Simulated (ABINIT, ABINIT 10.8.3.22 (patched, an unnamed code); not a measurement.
**Converging GW for Diamond (Fd-3m, 2 atoms a cell) in ABINIT**

Aim: raise bands and screening cutoff together for Diamond (Fd-3m, 2 atoms a cell) and follow gap and time.

Program: ABINIT 10.8.3.22 (patched build). Level of theory: LDA and many-body steps on it, plane waves. Results are calculated unless marked as measured.

### Step 1. The structure

It takes space group Fd-3m (No. 227, cubic). The conventional cell has a = 3.567 Å, b = 3.567 Å, c = 3.567 Å, α = 90.00°, β = 90.00°, γ = 90.00°. Nearest to C lie 4 C at 1.54 Å.

The cell and positions come from the Crystallography Open Database and are kept as given unless a step says otherwise.

### Step 2. Empty states on the mesh, 6×6×6 mesh, 82 bands

This step: ABINIT 10.8.3.22 (patched build); DFT, LDA, plane waves, norm-conserving pseudopotentials.

The sums over transitions need many empty states on a uniform mesh; this step solves for them.

File run.abi:

```
acell 3*1.0 Angstrom
rprim 
  -0.000000000000 1.783370000000 1.783370000000
  1.783370000000 -0.000000000000 1.783370000000
  1.783370000000 1.783370000000 0.000000000000
ntypat 1
znucl 6
natom 2
typat 1 1
xred 
  -0.000000000000 0.000000000000 0.000000000000
  0.250000000000 0.250000000000 0.250000000000
pp_dirpath "pseudos"
pseudos "C.upf"
ecut 37
ngkpt 6 6 6
nshiftk 1
shiftk 0 0 0
kptopt 1
chksymbreak 0
iscf -2
irdden 1
istwfk *1
nband 82
nbdbuf 6
tolwfr 1e-09
nstep 60
prtvol 0
indata_prefix "in"
outdata_prefix "out"
tmpdata_prefix "tmp"
```

Launch:

```console
abinit run.abi > log
```

Numbers of over 12 decimals in the logs are rounded to 6 here.

The log of the run:

```text
.Version 10.8.3.22 of ABINIT. v10.8.2 released Aug 2026.

 Symmetries : space group Fd -3 m (#227); Bravais cF (face-center cubic)
[... echo of the input left out ...]
== DATASET  1 ==================================================================
-   mpi_nproc: 1, omp_nthreads: -1 (-1 if OMP is not activated)

--- !DatasetInfo
iteration_state: {dtset: 1, }
dimensions: {natom: 2, nkpt: 16, mband: 82, nsppol: 1, nspinor: 1, nspden: 1, mpw: 869, }
cutoff_energies: {ecut:  37.0, pawecutdg:  -1.0, }
[...]
6.57540    6.57540    6.57540    6.74057    7.05613    7.05613    7.05613    7.54408
   7.54408    7.57980    7.57980    7.57980    7.59846    7.59846    7.59846    7.69686
   7.69686    7.69687
 prteigrs : prtvol=0 or 1, do not print more k-points.

== END DATASET(S) ==============================================================
================================================================================

 -outvars: echo values of variables after computation  --------
            nband          82
             nkpt          16
          spgroup         227
 [... the other variables as echoed above ...]

 Calculation completed.
```

Wall time 17 s (1 MPI rank of Arm Neoverse V2, shared host); peak memory 0.07 GiB.

Numbers from this step:

```yaml
gap: 4.162 eV
k_of_the_valence_top: 0, 0, 0
k_of_the_conduction_bottom: 0.3333, 0.3333, 0
least_direct_gap: 5.561 eV
k_points_computed: 16
lowest_point_of_the_top_converged_band_above_the_valence_top: 175.9665 eV
```

On this mesh the gap is 4.162 eV.

The density comes from a self-consistent run that is not shown.

### Step 3. Screening, 6×6×6 mesh, 13 bands, screening to 76.2 eV

The RPA dielectric matrix is built and inverted for each q.

This step: RPA screening on LDA, plane waves, norm-conserving pseudopotentials.

run.abi, as its differences from that of step 2:

```diff
@@ -20,10 +20,11 @@
 chksymbreak 0
-iscf -2
-irdden 1
 istwfk *1
-nband 82
-nbdbuf 6
-tolwfr 1e-09
-nstep 60
-prtvol 0
+occopt 1
+irdwfk 1
+optdriver 3
+nband 13
+ecuteps 2.8
+inclvkb 2
+awtr 1
+symchi 1
 indata_prefix "in"
```

Launch:

```console
abinit run.abi > log
```

The log of the run:

```text
.Version 10.8.3.22 of ABINIT. v10.8.2 released Aug 2026.

 Symmetries : space group Fd -3 m (#227); Bravais cF (face-center cubic)
[... echo of the input left out ...]
== DATASET  1 ==================================================================
-   mpi_nproc: 1, omp_nthreads: -1 (-1 if OMP is not activated)

--- !DatasetInfo
iteration_state: {dtset: 1, }
dimensions: {natom: 2, nkpt: 16, mband: 13, nsppol: 1, nspinor: 1, nspden: 1, mpw: 869, }
cutoff_energies: {ecut:  37.0, pawecutdg:  -1.0, }
electrons: {nelect:   8.00000000E+00, charge:   0.00000000E+00, occopt:   1.00000000E+00, tsmear:   1.00000000E-02, }

 SCREENING: Calculation of the susceptibility and dielectric matrices

 Based on a program developped by R.W. Godby, V. Olevano, G. Onida, and L. Reining.
 Incorporated in ABINIT by V. Olevano, G.-M. Rignanese, and M. Torrent.
.Using double precision arithmetic ; gwpc =  8

[... cell and pseudopotentials left out ...]
--------------------------------------------------------------------------------

 ==== K-mesh for the wavefunctions ====
 Number of points in the irreducible wedge :    16
[... list of points left out ...]
 Together with 48 symmetry operations and time-reversal symmetry
 yields   216 points in the full Brillouin Zone.

 ==== Q-mesh for the screening function ====
 Number of points in the irreducible wedge :    16
[... list of points left out ...]
 Together with 48 symmetry operations and time-reversal symmetry
 yields   216 points in the full Brillouin Zone.

 setmesh: FFT mesh size selected  =    20x   20x   20
          total number of points  =         8000

 vcoul_init : cutoff-mode = AUXILIARY_FUNCTION
 q-points for optical limit:   1
     1)      0.000010    0.000020    0.000030

- screening: taking advantage of time-reversal symmetry
- Maximum band index for partially occupied states nbvw = 4
- Remaining bands to be divided among processors   nbcw = 9
- Number of bands treated by each node ~9

 Number of electrons calculated from density =    8.0000; Expected =    8.0000
 average of density, n =  0.104505
 r_s =    1.3170
 omega_plasma =   31.1835 [eV]

 calculating chi0 at frequencies [eV] :
  1    0.000000E+00    0.000000E+00
  2    0.000000E+00    3.118352E+01

--------------------------------------------------------------------------------
  q-point number  1        q = ( 0.000000, 0.000000, 0.000000) [r.l.u.]
--------------------------------------------------------------------------------
[... chi0 elements left out ...]
 For q-point:  0.000010 0.000020 0.000030
  dielectric constant =   6.0608
  dielectric constant without local fields =   6.1970

  Average fulfillment of the sum rule on Im[epsilon] for q-point    1 :     26.19  [%]
[... wings left out ...]
  q-point number  2        q = ( 0.166667, 0.000000, 0.000000) [r.l.u.]
--------------------------------------------------------------------------------
[... chi0 elements left out ...]
  Average fulfillment of the sum rule on Im[epsilon] for q-point    2 :     79.07  [%]

 [... 14 further q-points ...]
```

The job ended after 4 s (1 MPI rank; peak memory 0.09 GiB).

This step gave:

```yaml
eps_infinity_with_local_fields_on_this_mesh_along_the_program_s_q_direction: 6.061
the_same_without_local_fields: 6.197
plasma_frequency: 31.18 eV
plane_waves_in_the_screening_matrix: 15
```

Local fields lower ε∞ by 2 %. On a Γ-centred mesh this coarse the value itself is usually too large, while a short band sum pulls it down.

### Step 4. 13 bands, 76.2 eV

The self-energy is evaluated for the states that the input lists, and the levels follow from it, in one-shot runs by the linearised quasiparticle equation.

This step: G0W0 on LDA, plane waves, norm-conserving pseudopotentials.

run.abi, as its differences from that of step 3:

```diff
@@ -23,8 +23,17 @@
 irdwfk 1
-optdriver 3
+optdriver 4
 nband 13
+gwcalctyp 0
+ecutsigx 37
+symsigma 1
+nkptgw 2
+kptgw 
+  0.0000000000 0.0000000000 0.0000000000
+  0.3333333333 0.3333333333 0.0000000000
+bdgw 
+  2 7
+  3 6
 ecuteps 2.8
-inclvkb 2
-awtr 1
-symchi 1
+irdscr 1
+ppmodel 1
 indata_prefix "in"
```

Launch:

```console
abinit run.abi > log
```

The log of the run:

```text
.Version 10.8.3.22 of ABINIT. v10.8.2 released Aug 2026.

 Symmetries : space group Fd -3 m (#227); Bravais cF (face-center cubic)
[... echo of the input left out ...]
== DATASET  1 ==================================================================
-   mpi_nproc: 1, omp_nthreads: -1 (-1 if OMP is not activated)

--- !DatasetInfo
iteration_state: {dtset: 1, }
dimensions: {natom: 2, nkpt: 16, mband: 13, nsppol: 1, nspinor: 1, nspden: 1, mpw: 869, }
cutoff_energies: {ecut:  37.0, pawecutdg:  -1.0, }
electrons: {nelect:   8.00000000E+00, charge:   0.00000000E+00, occopt:   1.00000000E+00, tsmear:   1.00000000E-02, }

 SIGMA: Calculation of the GW corrections

 Based on a program developped by R.W. Godby, V. Olevano, G. Onida, and L. Reining.
 Incorporated in ABINIT by V. Olevano, G.-M. Rignanese, and M. Torrent.
.Using double precision arithmetic ; gwpc =  8

[... cell and pseudopotentials left out ...]
--------------------------------------------------------------------------------

 ==== K-mesh for the wavefunctions ====
 Number of points in the irreducible wedge :    16
[... list of points left out ...]
 Together with 48 symmetry operations and time-reversal symmetry
 yields   216 points in the full Brillouin Zone.

 ==== Q-mesh for screening function ====
 Number of points in the irreducible wedge :    16
[... list of points left out ...]
 Together with 48 symmetry operations and time-reversal symmetry
 yields   216 points in the full Brillouin Zone.

 vcoul_init : cutoff-mode = AUXILIARY_FUNCTION
 q-points for optical limit:   1
     1)      0.000010    0.000020    0.000030
 setmesh: FFT mesh size selected  =    32x   32x   32
          total number of points  =        32768

 Number of electrons calculated from density =    8.0000; Expected =    8.0000
 average of density, n =  0.104505
 r_s =    1.3170
 omega_plasma =   31.1835 [eV]

 === KS Band Gaps ===
  >>>> For spin  1
   Minimum direct gap =   5.5609 [eV], located at k-point      :   0.0000  0.0000  0.0000
   Fundamental gap    =   4.1619 [eV], Top of valence bands at :   0.0000  0.0000  0.0000
                                       Bottom of conduction at :   0.3333  0.3333  0.0000
 SIGMA fundamental parameters:
 PLASMON POLE MODEL  1
 number of plane-waves for SigmaX                  869
 number of plane-waves for SigmaC and W             15
 number of plane-waves for wavefunctions           869
 number of bands                                    13
 number of independent spin polarizations            1
 number of spinorial components                      1
 number of k-points in IBZ                          16
 number of q-points in IBZ                          16
 number of symmetry operations                      48
 number of k-points in BZ                          216
 number of q-points in BZ                          216
 number of frequencies for dSigma/dE                 9
 frequency step for dSigma/dE [eV]                0.25
 number of omega for Sigma on real axis              0
 max omega for Sigma on real axis  [eV]           0.00
 zcut for avoiding poles [eV]                     0.10

 EPSILON^-1 parameters (SCR file):
 dimension of the eps^-1 matrix on file             15
 dimension of the eps^-1 matrix used                15
 number of plane-waves for wavefunctions           869
 number of bands                                    13
 number of q-points in IBZ                          16
 number of frequencies                               2
 number of real frequencies                          1
 number of imag frequencies                          1

 matrix elements of self-energy operator (all in [eV])

 Perturbative Calculation

--- !SelfEnergy_ee
iteration_state: {dtset: 1, }
kpoint     : [   0.000,    0.000,    0.000, ]
spin       : 1
KS_gap     :    5.561
QP_gap     :    7.279
Delta_QP_KS:    1.718
data: !SigmaeeData |
     Band     E0 <VxcDFT>   SigX SigC(E0)      Z dSigC/dE  Sig(E)    E-E0       E
        2  10.035 -16.825 -19.311   2.926   0.840  -0.190 -16.455   0.370  10.405
        3  10.035 -16.825 -19.311   2.926   0.840  -0.190 -16.455   0.370  10.405
        4  10.035 -16.825 -19.311   2.926   0.840  -0.190 -16.455   0.370  10.405
        5  15.596 -15.621  -9.487  -3.656   0.843  -0.187 -13.533   2.088  17.684
        6  15.596 -15.621  -9.487  -3.656   0.843  -0.187 -13.533   2.088  17.684
        7  15.596 -15.621  -9.487  -3.656   0.843  -0.187 -13.533   2.088  17.684

--- !SelfEnergy_ee
iteration_state: {dtset: 1, }
kpoint     : [   0.333,    0.333,    0.000, ]
spin       : 1
KS_gap     :    9.488
QP_gap     :   11.233
Delta_QP_KS:    1.745
data: !SigmaeeData |
     Band     E0 <VxcDFT>   SigX SigC(E0)      Z dSigC/dE  Sig(E)    E-E0       E
        3   4.709 -15.944 -20.324   4.196   0.822  -0.217 -16.095  -0.151   4.558
        4   4.709 -15.944 -20.324   4.196   0.822  -0.217 -16.095  -0.151   4.558
        5  14.197 -14.412  -8.811  -3.725   0.850  -0.177 -12.818   1.594  15.792
        6  17.756 -13.422  -7.015  -4.428   0.850  -0.177 -11.740   1.682  19.438

== END DATASET(S) ==============================================================
================================================================================

 -outvars: echo values of variables after computation  --------
           etotal      0.0000000000E+00
            nband          13
             nkpt          16
          spgroup         227
 [... the other variables as echoed above ...]

 Calculation completed.
```

Run time: 1.5 s. Hardware: 1 MPI rank; peak memory 0.13 GiB.

This step gave:

* G0W0 gap on the points computed: 5.387 eV
* starting gap on the mesh: 4.162 eV
* k of the valence top: 0, 0, 0
* k of the conduction bottom: 0.3333, 0.3333, 0
* Z at the valence top: 0.84
* Z at the conduction bottom: 0.85
* least direct G0W0 gap on the computed points: 7.279 eV

The gap on the mesh goes from 4.16 eV to 5.39 eV, a correction of +1.23 eV.

### Step 5. Screening, 6×6×6 mesh, 33 bands, screening to 141.5 eV

This step: RPA screening on LDA, plane waves, norm-conserving pseudopotentials.

run.abi, as its differences from that of step 4:

```diff
@@ -23,17 +23,8 @@
 irdwfk 1
-optdriver 4
-nband 13
-gwcalctyp 0
-ecutsigx 37
-symsigma 1
-nkptgw 2
-kptgw 
-  0.0000000000 0.0000000000 0.0000000000
-  0.3333333333 0.3333333333 0.0000000000
-bdgw 
-  2 7
-  3 6
-ecuteps 2.8
-irdscr 1
-ppmodel 1
+optdriver 3
+nband 33
+ecuteps 5.2
+inclvkb 2
+awtr 1
+symchi 1
 indata_prefix "in"
```

Launch:

```console
abinit run.abi > log
```

The log of the run:

```text
.Version 10.8.3.22 of ABINIT. v10.8.2 released Aug 2026.

 Symmetries : space group Fd -3 m (#227); Bravais cF (face-center cubic)
[... echo of the input left out ...]
== DATASET  1 ==================================================================
-   mpi_nproc: 1, omp_nthreads: -1 (-1 if OMP is not activated)

--- !DatasetInfo
iteration_state: {dtset: 1, }
dimensions: {natom: 2, nkpt: 16, mband: 33, nsppol: 1, nspinor: 1, nspden: 1, mpw: 869, }
cutoff_energies: {ecut:  37.0, pawecutdg:  -1.0, }
electrons: {nelect:   8.00000000E+00, charge:   0.00000000E+00, occopt:   1.00000000E+00, tsmear:   1.00000000E-02, }

 SCREENING: Calculation of the susceptibility and dielectric matrices

 Based on a program developped by R.W. Godby, V. Olevano, G. Onida, and L. Reining.
 Incorporated in ABINIT by V. Olevano, G.-M. Rignanese, and M. Torrent.
.Using double precision arithmetic ; gwpc =  8

[... cell and pseudopotentials left out ...]
--------------------------------------------------------------------------------

 ==== K-mesh for the wavefunctions ====
 Number of points in the irreducible wedge :    16
[... list of points left out ...]
 Together with 48 symmetry operations and time-reversal symmetry
 yields   216 points in the full Brillouin Zone.

 ==== Q-mesh for the screening function ====
 Number of points in the irreducible wedge :    16
[... list of points left out ...]
 Together with 48 symmetry operations and time-reversal symmetry
 yields   216 points in the full Brillouin Zone.

 setmesh: FFT mesh size selected  =    20x   20x   20
          total number of points  =         8000

 vcoul_init : cutoff-mode = AUXILIARY_FUNCTION
 q-points for optical limit:   1
     1)      0.000010    0.000020    0.000030

- screening: taking advantage of time-reversal symmetry
- Maximum band index for partially occupied states nbvw = 4
- Remaining bands to be divided among processors   nbcw = 29
- Number of bands treated by each node ~29

 Number of electrons calculated from density =    8.0000; Expected =    8.0000
 average of density, n =  0.104505
 r_s =    1.3170
 omega_plasma =   31.1835 [eV]

 calculating chi0 at frequencies [eV] :
  1    0.000000E+00    0.000000E+00
  2    0.000000E+00    3.118352E+01

--------------------------------------------------------------------------------
  q-point number  1        q = ( 0.000000, 0.000000, 0.000000) [r.l.u.]
--------------------------------------------------------------------------------
[... chi0 elements left out ...]
 For q-point:  0.000010 0.000020 0.000030
  dielectric constant =   5.8468
  dielectric constant without local fields =   6.2233

  Average fulfillment of the sum rule on Im[epsilon] for q-point    1 :     72.03  [%]
[... wings left out ...]
  q-point number  2        q = ( 0.166667, 0.000000, 0.000000) [r.l.u.]
--------------------------------------------------------------------------------
[... chi0 elements left out ...]
  Average fulfillment of the sum rule on Im[epsilon] for q-point    2 :     92.18  [%]

 [... 14 further q-points ...]
```

Run time: 12 s. Hardware: 1 MPI rank; peak memory 0.13 GiB.

Numbers from this step:

* ε∞ with local fields, on this mesh, along the program's q direction: 5.847
* the same without local fields: 6.223
* plasma frequency: 31.18 eV
* plane waves in the screening matrix: 51

[end of part 1 of 2]

[Paths, hosts, dates, memory and timing lines, banners, echoed tables and standing remarks are left out of the program output.]

[Logs are printed without paths, hosts, clocks, repeated set-up lines and the standing remarks that a program may print on its own settings, such as how far it seeks lower states.]

[Runs of the session that timed out or met a known fault of the program may be left out.]

[Hosts, paths, dates, database ids (printed as entryN), source tags and the programs' standing remarks are cut or masked in the printed files.]

[G0W0 gaps are taken among the corrected bands and points alone; a level outside them can change the order at an edge.]

[Where the unnamed code stands beside ABINIT at settings called matched, ABINIT's density can come from a denser mesh and the files from another edition; pairs whose starting gaps differed by over 0.03 eV were left out, so agreement reads better than it is.]
